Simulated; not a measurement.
**Magnetic state of GdGe2Pd2 from several starts**

Wanted: the moments of GdGe2Pd2 and the energy of each order that was tried.

Program: an electronic-structure code. Level of theory: LDA with U = 6 eV on Gd f; plane-wave spin-polarised DFT, collinear, default PAW files, self-consistent single point. Results are calculated unless marked as measured.

## Step 1: The starting structure

It takes space group I4/mmm (No. 139, tetragonal). Conventional cell: a = 4.254 Å, b = 4.254 Å, c = 10.160 Å, α = 90.00°, β = 90.00°, γ = 90.00°. Gd has 8 Ge at 3.25 Å and 8 Pd at 3.31 Å nearest. Nearest to Ge lie 1 Ge at 2.44 Å and 4 Pd at 2.50 Å and 4 Gd at 3.25 Å. Nearest to Pd lie 4 Ge at 2.50 Å and 4 Pd at 3.01 Å and 4 Gd at 3.31 Å. Farther neighbours are not listed.

## Step 2: Order 1, typed as ferro +

A self-consistent run from these starting moments shows which magnetic state they lead to.

All moments start parallel, the simplest order.

input.yaml

```yaml
crystal:
  lattice:
    - [-2.12711654, 2.12711654, 5.07986169]
    - [2.12711654, -2.12711654, 5.07986169]
    - [2.12711654, 2.12711654, -5.07986169]
  atoms:
    - { symbol: Gd, position: [0.0, 0.0, 0.0], spin: 7.0 }
    - { symbol: Ge, position: [0.61991135, 0.61991135, 0.0] }
    - { symbol: Ge, position: [0.38008865, 0.38008865, 0.0] }
    - { symbol: Pd, position: [0.25, 0.75, 0.5] }
    - { symbol: Pd, position: [0.75, 0.25, 0.5] }
magnetization:
  spin_polarized: true
kpoints:
  mp_grid: { grid: [14, 14, 14] }
hamiltonian:
  xc: lda
  hubbard:
    sites: [{ species: Gd, l: f, u_eff: 6.0 }]
    projectors: ortho-atomic
scf:
  occupations: { method: fermi_dirac, width: 0.1 }
  lower_state_search: "off"
checkpoint:
  write: ground.run
  compress: false
  write_wavefunctions: false
  write_every: 100000
```

Launch:

```sh
$ dft run input.yaml --threads 4 --pin off --max-ram 8192MiB --backend cpu --events-out ev --progress --plain --runs-dir out
```

Numbers of over 12 decimals in the logs are rounded to 6 here.

Log:

```text
Engine: dft, aarch64-unknown-linux-gnu
Pseudopotentials: kind: paw
Pseudopotential: Gd, paw, valence charge 18, recommended cutoff 420 eV (normal), Gd.paw
Pseudopotential: Ge, paw, valence charge 14, recommended cutoff 420 eV (normal), Ge.paw
Pseudopotential: Pd, paw, valence charge 18, recommended cutoff 420 eV (normal), Pd.paw
Functional definition: SPW92
  exchange = slater_x
  correlation = pw_c
Crystal: 5 atoms, lattice volume = 91.938 Å³
Basis set: ecut = 420 eV, 1761 PW (Γ)
Bands: 54, of which v1, the nominal top of the filled ones, is band 41 counted from 1 (40 counted from 0)
Symmetry: 16 space group operations
Space group: I4/mmm (ITA 139), of the structure as read, at distance tolerance 4.5e-5 Å
Magnetic group: BNS 139.531 (UNI 1191), of the structure as read, at distance tolerance 4.5e-5 Å
k-points: 244 of 2744
Non-local potential: Gd, projectors of the file, l = 0: 3, l = 1: 2, l = 2: 2, l = 3: 3
Non-local potential: Ge, projectors of the file, l = 0: 2, l = 1: 2, l = 2: 3, l = 3: 1
Non-local potential: Pd, projectors of the file, l = 0: 2, l = 1: 2, l = 2: 2, l = 3: 1
PAW form: soft (Blöchl's): semilocal exchange-correlation on the pseudo side does not see the compensation charge
PAW frozen core: Gd, regenerated for the run's functional, and the local potential with it (the file was generated under x = pbe(κ = 0.804, μ = 0.219515), c = pbe(β = 0.066725))
PAW frozen core: Ge, regenerated for the run's functional, and the local potential with it (the file was generated under x = pbe(κ = 0.804, μ = 0.219515), c = pbe(β = 0.066725))
PAW frozen core: Pd, regenerated for the run's functional, and the local potential with it (the file was generated under x = pbe(κ = 0.804, μ = 0.219515), c = pbe(β = 0.066725))
PAW one-centre angular grid: Gd, 590 points (default); XC on 64 Gauss nodes
PAW one-centre angular grid: Ge, 590 points (default); XC on 64 Gauss nodes
PAW one-centre angular grid: Pd, 590 points (default); XC on 64 Gauss nodes
Initial density: superposition of atomic densities (chi_scale 0.1, normalization cell, long waves kept (reshape's long-wave potential 0.00 eV rms))
Starting moments: Σ|m| = 7 μB on 1 of 5 sites
Initial wavefunctions: pseudopotential atomic-orbital guess
Functional: x = slater, c = lda
SCF iter   1: F=—  HF=-31274.955586 eV  |F-HF|=—  |Δ(HF+E_count)|=         —  Δρ=5.27e-1 (↑2.67e-1 ↓5.27e-1)  dr2=9.13e2  dr2_m=2.43e1  M=1.044 μB ∫|m|=1.298 μB  β_m=0.30  ethr=3.10e-3  ⟨swp⟩=5.8  Hψ=86762  notcnv=0  defer=1
preconditioner: auto → Kerker (q_TF=auto, 2.677 Å⁻¹)  [metal: Δε(μ)=0.002 eV  Ē_g=15.120 eV  σ=0.100 eV  W_gap=0.00  n_scr=32 (ndim 8)  ℏωp=31.0 eV  f_vac=0.000  D(μ)=5.77/eV (n_scr^D=68)]
spin=Collinear: Kerker preconditioning applied to the charge; magnetization (m = ρ↑ − ρ↓) channel mixes plain (no charge-response kernel on spin).
SCF iter   2: F=—  HF=-31348.446033 eV  |F-HF|=—  |Δ(HF+E_count)|=    7.35e1  Δρ=5.26e-1 (↑5.26e-1 ↓3.10e-1)  dr2=6.84e2  dr2_m=1.17e1  M=0.793 μB ∫|m|=0.811 μB  β_m=0.30  ethr=3.10e-3  ⟨swp⟩=10.4  Hψ=100804  notcnv=0  defer=1160
SCF iter   3: F=—  HF=-31249.083932 eV  |F-HF|=—  |Δ(HF+E_count)|=    9.94e1  Δρ=2.76e-1 (↑7.62e-2 ↓2.76e-1)  dr2=4.07e1  dr2_m=2.48e1  M=5.906 μB ∫|m|=6.025 μB  β_m=1.00  ethr=3.10e-3  ⟨swp⟩=5.3  Hψ=76615  notcnv=1  defer=962
SCF iter   4: F=—  HF=-31242.595826 eV  |F-HF|=—  |Δ(HF+E_count)|=    6.49e0  Δρ=7.19e-2 (↑7.19e-2 ↓3.70e-2)  dr2=3.07e0  dr2_m=2.33e0  M=6.659 μB ∫|m|=6.714 μB  β_m=1.00  ethr=3.10e-3  ⟨swp⟩=5.1  Hψ=66382  notcnv=0  defer=2064
SCF iter   5: F=—  HF=-31245.924843 eV  |F-HF|=—  |Δ(HF+E_count)|=    3.33e0  Δρ=5.47e-2 (↑1.96e-2 ↓5.47e-2)  dr2=1.35e0  dr2_m=1.09e0  M=7.173 μB ∫|m|=7.247 μB  β_m=0.30  ethr=3.10e-3  ⟨swp⟩=3.8  Hψ=50749  notcnv=0  defer=1136
Mixer restart at iter 5: flushing history
spin-set hold released at iteration 5 (site moments contracting): the magnetisation degrees of freedom join the quasi-Newton model from the next iteration; the mixer history was flushed
SCF iter   6: F=—  HF=-31248.633639 eV  |F-HF|=—  |Δ(HF+E_count)|=    2.71e0  Δρ=3.67e-2 (↑1.87e-2 ↓3.67e-2)  dr2=3.70e-1  dr2_m=6.28e-1  M=7.187 μB ∫|m|=7.259 μB  β_m=0.65  ethr=1.64e-3  ⟨swp⟩=3.2  Hψ=50389  notcnv=0  defer=1104
SCF iter   7: F=—  HF=-31251.812939 eV  |F-HF|=—  |Δ(HF+E_count)|=    3.18e0  Δρ=1.59e-2 (↑1.59e-2 ↓5.72e-3)  dr2=4.09e-1  dr2_m=3.67e-2  M=7.174 μB ∫|m|=7.233 μB  β_m=0.54  ethr=4.51e-4  ⟨swp⟩=3.5  Hψ=58684  notcnv=0  defer=810
SCF iter   8: F=—  HF=-31251.520388 eV  |F-HF|=—  |Δ(HF+E_count)|=   2.93e-1  Δρ=2.58e-3 (↑2.58e-3 ↓1.59e-3)  dr2=2.07e-2  dr2_m=8.39e-4  M=7.196 μB ∫|m|=7.260 μB  β_m=0.77  ethr=4.51e-4  ⟨swp⟩=3.8  Hψ=54896  notcnv=0  defer=837
SCF iter   9: F=—  HF=-31251.513294 eV  |F-HF|=—  |Δ(HF+E_count)|=   7.09e-3  Δρ=8.24e-4 (↑7.88e-4 ↓8.24e-4)  dr2=3.98e-3  dr2_m=3.21e-5  M=7.202 μB ∫|m|=7.266 μB  β_m=0.88  ethr=2.53e-5  ⟨swp⟩=2.1  Hψ=48279  notcnv=0  defer=825
SCF iter  10: F=—  HF=-31251.512338 eV  |F-HF|=—  |Δ(HF+E_count)|=   9.56e-4  Δρ=4.54e-4 (↑4.27e-4 ↓4.54e-4)  dr2=1.18e-3  dr2_m=2.04e-6  M=7.206 μB ∫|m|=7.270 μB  β_m=0.84  ethr=4.86e-6  ⟨swp⟩=2.0  Hψ=43851  notcnv=0  defer=825
SCF iter  11: F=—  HF=-31251.512109 eV  |F-HF|=—  |Δ(HF+E_count)|=   2.29e-4  Δρ=2.27e-4 (↑2.27e-4 ↓1.97e-4)  dr2=1.81e-4  dr2_m=9.22e-7  M=7.207 μB ∫|m|=7.271 μB  β_m=0.92  ethr=1.44e-6  ⟨swp⟩=2.0  Hψ=41571  notcnv=0  defer=825
SCF iter  12: F=—  HF=-31251.512058 eV  |F-HF|=—  |Δ(HF+E_count)|=   5.10e-5  Δρ=4.04e-5 (↑4.04e-5 ↓3.59e-5)  dr2=1.57e-5  dr2_m=3.79e-8  M=7.207 μB ∫|m|=7.271 μB  β_m=0.96  ethr=2.21e-7  ⟨swp⟩=2.1  Hψ=35771  notcnv=0  defer=825
SCF iter  13: F=—  HF=-31251.512057 eV  |F-HF|=—  |Δ(HF+E_count)|=   9.87e-7  Δρ=2.32e-5 (↑2.32e-5 ↓2.30e-5)  dr2=2.51e-6  dr2_m=5.21e-9  M=7.207 μB ∫|m|=7.271 μB  β_m=0.80  ethr=1.92e-8  ⟨swp⟩=2.0  Hψ=42101  notcnv=0  defer=826
SCF iter  14: F=—  HF=-31251.512055 eV  |F-HF|=—  |Δ(HF+E_count)|=   1.81e-6  Δρ=9.04e-6 (↑6.27e-6 ↓9.04e-6)  dr2=2.43e-7  dr2_m=1.23e-8  M=7.207 μB ∫|m|=7.271 μB  β_m=0.82  ethr=3.06e-9  ⟨swp⟩=2.0  Hψ=41767  notcnv=0  defer=826
SCF iter  15: F=-31251.512055 eV  HF=-31251.512055 eV  |F-HF|=1.20e-8  |Δ(HF+E_count)|=   7.13e-8  Δρ=2.71e-6 (↑2.71e-6 ↓2.61e-6)  dr2=2.96e-8  dr2_m=1.34e-9  M=7.207 μB ∫|m|=7.271 μB  ethr=1.22e-10  ⟨swp⟩=10.8  Hψ=94869  notcnv=0
SCF 1 converged in 15 iterations: F = -31251.512055 eV  dr2 = 2.96e-8
  greatest PAW one-centre occupation: 0.998 electrons in one spin orbital (limit 2), on the Ge atom at site 2 (counted from 0), in its partial waves of l = 2
SCF converged after 15 iterations
Magnetization: 7.2072 μB (44.6036 up, 37.3964 down)
Absolute magnetization: 7.2718 μB (∫|ρ↑−ρ↓|, with the PAW one-centre terms)
Spin contamination: 0.0691 ħ² per cell (⟨S²⟩ above its minimum at these occupations)
Per-site moments (μB) at R_I (Å): [(7.106335, 1.338778), (-0.00834287, 1.005070), (-0.00834287, 1.005070), (0.00430598, 1.033016), (0.00430598, 1.033016)]
Free energy (F): -31251.512055 eV
Harris-Foulkes:  -31251.512055 eV  (|F-HF|=1.20e-8)
Internal energy: -31251.427219 eV  (E = F + TS)
E sigma→0 (E₀):  -31251.469637 eV
Entropy (-TS):   -0.084836 eV (-16.967 meV/atom)
Fermi energy:    15.307235 eV
--- Per-component energies (eV) ---
  E_band       = -576.629360
  E_kinetic    = 1659.332708
  E_local      = -10459.515353  (includes V_loc(G=0)·N_el)
  E_nonlocal   = 1580.867450
  E_hartree    = 4440.760041
  E_xc         = -720.846779
  E_vxc        = -810.360350  (∫ρ·V_xc dr)
  E_hubbard    = 0.090594  (on-site DFT+U / exact-exchange correction)
  E_vhub       = -20.868470  (the Hubbard potential's part of the band-sum identity)
  E_paw        = -17374.111937  (= ΣΔE_a)
  E_vpaw       = -1407.600539  (= ΣTr[D̂ρ^β])
  E_aug_tail   = 0.000939  (compensation charges beyond the density's cutoff)
  E_ewald      = -10384.462034
  E_core_change = 6.457153  (= ΣΔE_core)
  E_smearing   = -0.084836  (= −TS)
  E_closure    = 0.000000  (closes the sum)
  Σ components = -31251.512055   (vs F -31251.512055, Δ=0.00e0)
Occupation matrices written to <dir>
```

Elapsed: 64 s, on 4 threads of Arm Neoverse V2, shared host; peak memory 2 GiB.

The column dr2 measures how far the density is from self-consistency, as an energy; F and HF (Harris–Foulkes) agree once it is small.

Site moment by atom:

```csv
atom,site moment (μB)
Gd1,7.11
Ge2,-0.01
Ge3,-0.01
Pd4,0.00
Pd5,0.00
```

The run ends ferromagnetic, with moments up to 7.11 μB.

## Step 3: Start 2: antiferro q=(0,0,1/2) +−

Wavevectors q are in fractions of the reciprocal vectors of the first cell as typed.

Now an order with opposed moments, at the same cutoff and smearing.

This order needs a doubled cell of 10 atoms.

input.yaml, the sections that differ from step 2:

```yaml
crystal:
  lattice:
    - [-2.12711654, 2.12711654, 5.07986169]
    - [2.12711654, -2.12711654, 5.07986169]
    - [4.25423308, 4.25423308, -10.15972338]
  atoms:
    - { symbol: Gd, position: [0.0, 0.0, 0.0], spin: 7.0 }
    - { symbol: Gd, position: [0.0, 0.0, 0.5], spin: -7.0 }
    - { symbol: Ge, position: [0.61991135, 0.61991135, 0.0] }
    - { symbol: Ge, position: [0.61991135, 0.61991135, 0.5] }
    - { symbol: Ge, position: [0.38008865, 0.38008865, 0.0] }
    - { symbol: Ge, position: [0.38008865, 0.38008865, 0.5] }
    - { symbol: Pd, position: [0.25, 0.75, 0.25] }
    - { symbol: Pd, position: [0.25, 0.75, 0.75] }
    - { symbol: Pd, position: [0.75, 0.25, 0.25] }
    - { symbol: Pd, position: [0.75, 0.25, 0.75] }
kpoints:
  mp_grid: { grid: [14, 14, 7] }
# magnetization, hamiltonian, scf, checkpoint: as in step 2
```

Log:

```text
[...]
Crystal: 10 atoms, lattice volume = 183.876 Å³
Basis set: ecut = 420 eV, 3551 PW (Γ)
Bands: 107, of which v1, the nominal top of the filled ones, is band 82 counted from 1 (81 counted from 0)
Symmetry: 8 space group operations
[...]
k-points: 228 of 1372
[...]
Starting moments: Σ|m| = 14 μB on 2 of 10 sites
Starting magnetic order: antiferromagnet; a translation exchanges its spin sublattices: spin-degenerate at every k-point
[...]
SCF iter   1: F=—  HF=-62550.094614 eV  |F-HF|=—  |Δ(HF+E_count)|=         —  Δρ=4.17e-1 (↑4.17e-1 ↓4.17e-1)  dr2=1.81e3  dr2_m=4.83e1  M=0.000 μB ∫|m|=2.488 μB  β_m=0.30  ethr=3.10e-3  ⟨swp⟩=5.5  Hψ=79303  notcnv=0  defer=288
[...]
SCF iter  15: F=-62503.028085 eV  HF=-62503.028085 eV  |F-HF|=2.65e-8  |Δ(HF+E_count)|=   2.23e-7  Δρ=2.67e-6 (↑2.67e-6 ↓2.67e-6)  dr2=6.16e-8  dr2_m=2.13e-9  M=0.000 μB ∫|m|=14.550 μB  ethr=6.10e-11  ⟨swp⟩=10.5  Hψ=114613  notcnv=0
SCF 1 converged in 15 iterations: F = -62503.028085 eV  dr2 = 6.16e-8
[...]
SCF converged after 15 iterations
Magnetization: 0.0000 μB (82.0000 up, 82.0000 down)
Absolute magnetization: 14.5570 μB (∫|ρ↑−ρ↓|, with the PAW one-centre terms)
[...]
Per-site moments (μB) at R_I (Å): [(7.111349, 1.338778), (-7.111349, 1.338778), (-0.00107354, 1.005070), (0.00107354, 1.005070), (-0.00107354, 1.005070), (0.00107354, 1.005070), (-2.2438004143750484e-16, 1.033016), (-1.5878289811958049e-16, 1.033016), (1.4948160988703662e-16, 1.033016), (-4.0414803586190827e-16, 1.033016)]
Free energy (F): -62503.028085 eV
[...]
Internal energy: -62502.858182 eV  (E = F + TS)
E sigma→0 (E₀):  -62502.943134 eV
Entropy (-TS):   -0.169903 eV (-16.990 meV/atom)
Fermi energy:    15.302976 eV
[...]
Occupation matrices written to <dir>
```

Run time: 2.2 min. Hardware: 4 threads; peak memory 5.7 GiB; 8.8 min of CPU time.

Site moment by atom:

```csv
atom,site moment (μB)
Gd1,7.11
Gd2,-7.11
Ge3,0.00
Ge4,0.00
Ge5,0.00
Ge6,0.00
Pd7,0.00
Pd8,0.00
Pd9,0.00
Pd10,0.00
```

The run ends antiferromagnetic, with moments up to 7.11 μB, 0.398 meV an atom below the first run in free energy.

## Step 4: Order 3, typed as antiferro q=(0,1/2,0) +−

The density is converged from the given moments; the state reached depends on that start.

This order needs a doubled cell of 10 atoms.

This run holds the same structure in another cell (b 5.904 → 11.807 Å, c 11.807 → 5.904 Å).

input.yaml, the sections that differ from step 3:

```yaml
crystal:
  lattice:
    - [-2.12711654, 2.12711654, 5.07986169]
    - [4.25423308, -4.25423308, 10.15972338]
    - [2.12711654, 2.12711654, -5.07986169]
  atoms:
    - { symbol: Gd, position: [0.0, 0.0, 0.0], spin: 7.0 }
    - { symbol: Gd, position: [0.0, 0.5, 0.0], spin: -7.0 }
    - { symbol: Ge, position: [0.61991135, 0.309955675, 0.0] }
    - { symbol: Ge, position: [0.61991135, 0.809955675, 0.0] }
    - { symbol: Ge, position: [0.38008865, 0.190044325, 0.0] }
    - { symbol: Ge, position: [0.38008865, 0.690044325, 0.0] }
    - { symbol: Pd, position: [0.25, 0.375, 0.5] }
    - { symbol: Pd, position: [0.25, 0.875, 0.5] }
    - { symbol: Pd, position: [0.75, 0.125, 0.5] }
    - { symbol: Pd, position: [0.75, 0.625, 0.5] }
kpoints:
  mp_grid: { grid: [14, 7, 14] }
# magnetization, hamiltonian, scf, checkpoint: as in step 3
```

Log:

```text
[...]
Crystal: 10 atoms, lattice volume = 183.876 Å³
Basis set: ecut = 420 eV, 3561 PW (Γ)
Bands: 107, of which v1, the nominal top of the filled ones, is band 82 counted from 1 (81 counted from 0)
Symmetry: 4 space group operations
[...]
k-points: 372 of 1372
[...]
Starting moments: Σ|m| = 14 μB on 2 of 10 sites
[...]
Free energy (F): -62503.034608 eV
[...]
Internal energy: -62502.865315 eV  (E = F + TS)
E sigma→0 (E₀):  -62502.949962 eV
Entropy (-TS):   -0.169293 eV (-16.929 meV/atom)
Fermi energy:    15.298512 eV
[...]
Occupation matrices written to <dir>
[key lines of the parts left out:]
SCF converged after 19 iterations
Magnetization: 0.0000 μB (82.0000 up, 82.0000 down)
```

Wall time 5.2 min (4 threads); peak memory 7.5 GiB; 20 min of CPU time.

Site moment by atom:

```csv
atom,site moment (μB)
Gd1,7.12
Gd2,-7.12
Ge3,0.00
Ge4,0.00
Ge5,0.00
Ge6,0.00
Pd7,0.00
Pd8,0.00
Pd9,0.00
Pd10,0.00
```

The run ends antiferromagnetic, with moments up to 7.12 μB, 1.05 meV an atom below the first run in free energy.

## Step 5: Order 4, typed as antiferro q=(1/2,1/2,1/2) +−

This order needs a doubled cell of 10 atoms.

This run holds the same structure in another cell (a 5.904 → 11.807 Å, b 11.807 → 10.160 Å, c 5.904 → 4.254 Å, α 137.8 → 90.0°, β 137.8 → 68.9°, γ 61.3 → 30.6°).

input.yaml, the sections that differ from step 4:

```yaml
crystal:
  lattice:
    - [-4.25423308, 4.25423308, 10.15972338]
    - [0.0, 0.0, 10.15972338]
    - [0.0, 4.25423308, 0.0]
  atoms:
    - { symbol: Gd, position: [0.0, 0.0, 0.0], spin: 7.0 }
    - { symbol: Gd, position: [0.5, 0.0, 0.0], spin: -7.0 }
    - { symbol: Ge, position: [0.0, 0.61991135, 0.0] }
    - { symbol: Ge, position: [0.5, 0.61991135, 0.0] }
    - { symbol: Ge, position: [0.0, 0.38008865, 0.0] }
    - { symbol: Ge, position: [0.5, 0.38008865, 0.0] }
    - { symbol: Pd, position: [0.5, 0.75, 0.5] }
    - { symbol: Pd, position: [0.0, 0.75, 0.5] }
    - { symbol: Pd, position: [0.0, 0.25, 0.5] }
    - { symbol: Pd, position: [0.5, 0.25, 0.5] }
kpoints:
  mp_grid: { grid: [7, 14, 14] }
# magnetization, hamiltonian, scf, checkpoint: as in step 4
```

Log:

```text
[...]
Free energy (F): -62503.029108 eV
[...]
Internal energy: -62502.857156 eV  (E = F + TS)
E sigma→0 (E₀):  -62502.943132 eV
Entropy (-TS):   -0.171952 eV (-17.195 meV/atom)
Fermi energy:    15.300891 eV
[...]
Occupation matrices written to <dir>
[key lines of the parts left out:]
SCF converged after 15 iterations
Magnetization: 0.0000 μB (82.0000 up, 82.0000 down)
```

Wall time 1.7 min (4 threads); peak memory 3.9 GiB.

The run ends antiferromagnetic, with moments up to 7.11 μB, 0.500 meV an atom below the first run in free energy.

## Step 6: Energies of the orders

Lowest of the starts tried; no proof of the ground state. Ranking, by row:

```csv
typed order,final state,order kept,energy over the lowest (meV an atom),energy (meV a magnetic atom),largest moment (μB),net moment (μB a cell),atoms
"antiferro q=(0,1/2,0) +-",antiferromagnetic,yes,0,0,7.122,0,10
"antiferro q=(1/2,1/2,1/2) +-",antiferromagnetic,yes,0.55,2.75,7.113,0,10
"antiferro q=(0,0,1/2) +-",antiferromagnetic,yes,0.652,3.261,7.111,0,10
ferro +,ferromagnetic,yes,1.05,5.249,7.106,7.207,5
```

## Step 7: What came out

| Property | Result |
| --- | --- |
| lowest state found | antiferromagnetic (typed antiferro q=(0,1/2,0) +−) |
| largest site moment in that state | 7.12 μB |
| net moment a cell in that state | 0 μB |
| next state | antiferromagnetic, 2.75 meV a magnetic atom higher |

What this shows: Of the runs that finished, the antiferromagnetic state from the start «antiferro q=(0,1/2,0) +−» lies lowest, with moments up to 7.12 μB, 2.8 meV a magnetic atom below the next, another antiferromagnetic state. The moments on Gd change by no more than 1 % between the orders, so they keep their size. These are free energies at a smearing of 0.1 eV; extrapolated to zero width the step to the next state is 3.41 meV a magnetic atom.

What this leaves open: Only free energies at a smearing of 0.1 eV are compared; with states at the Fermi level the differences shift at zero width. Only 4 distinct collinear end states were compared; further patterns, canted and longer-period orders are not in the ranking. The cell is a computed entry of a database, at its computed volume; whether it is the phase that this substance takes at low temperature was not checked, so the results belong to this structure alone. The program's own search for lower states was off in the run that this rests on. The 4f shell is half filled, so it carries no orbital moment to first order.

[Logs and program files are shortened in this print: banners, set-up blocks, solver, clock and traceback lines can be left out without a mark of their own.]

[Logs are printed without paths, hosts, clocks, repeated set-up lines and the standing remarks that a program may print on its own settings, such as how far it seeks lower states.]

[Hosts, paths, dates, database ids (printed as entryN), source tags and the programs' standing remarks are cut or masked in the printed files.]

[Where a cell is said to come from a database of computed structures, the database is the Materials Project.]
